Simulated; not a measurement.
Rows from a G0W0 calculation on SnPS3 (Pc) (G0W0 on LDA, plane waves, PAW; 4×4×2 mesh, 742 empty bands, screening to 80 eV, hard PAW files), in eV. Spin-orbit coupling is left out.

| row | Σx | Σc | Vxc | Z |
| --- | --- | --- | --- | --- |
| A | -8.53 | -3.68 | -12.82 | 0.78 |
| B | -8.29 | -3.57 | -12.42 | 0.78 |
| C | -8.35 | -3.68 | -12.63 | 0.78 |
| D | -17.06 | 1.25 | -15.75 | 0.75 |
| E | -16.98 | 1.37 | -15.53 | 0.75 |
| F | -8.55 | -3.49 | -12.61 | 0.78 |

Question: Which rows are filled states and which are empty ones, and how can one tell?

Filled: D and E. Empty: A, B, C and F. The sign of Σc tells: for a filled state bare exchange, which holds its interaction with itself, lies below Vxc (Σx − Vxc is -1.3 eV or lower here) and screening gives part back as a positive Σc. For an empty state Σx lies above Vxc (+4.1 eV or more) and the Coulomb hole leaves Σc negative.

Measured cost: 93 s on 1 × NVIDIA GB200 with 16 threads of Arm Neoverse V2, shared host (G0W0, LDA, SnPS3, 20 atoms, k-mesh 4×4×2, cutoff 640 eV, 742 empty bands, screening cutoff 80 eV, contour deformation).

[Runs of the session that timed out or met a known fault of the program may be left out.]

[Cells called generated may have been cut or substituted from an entry of the Crystallography Open Database or the Materials Project.]

[Hosts, paths, dates, database ids (printed as entryN), source tags and the programs' standing remarks are cut or masked in the printed files.]
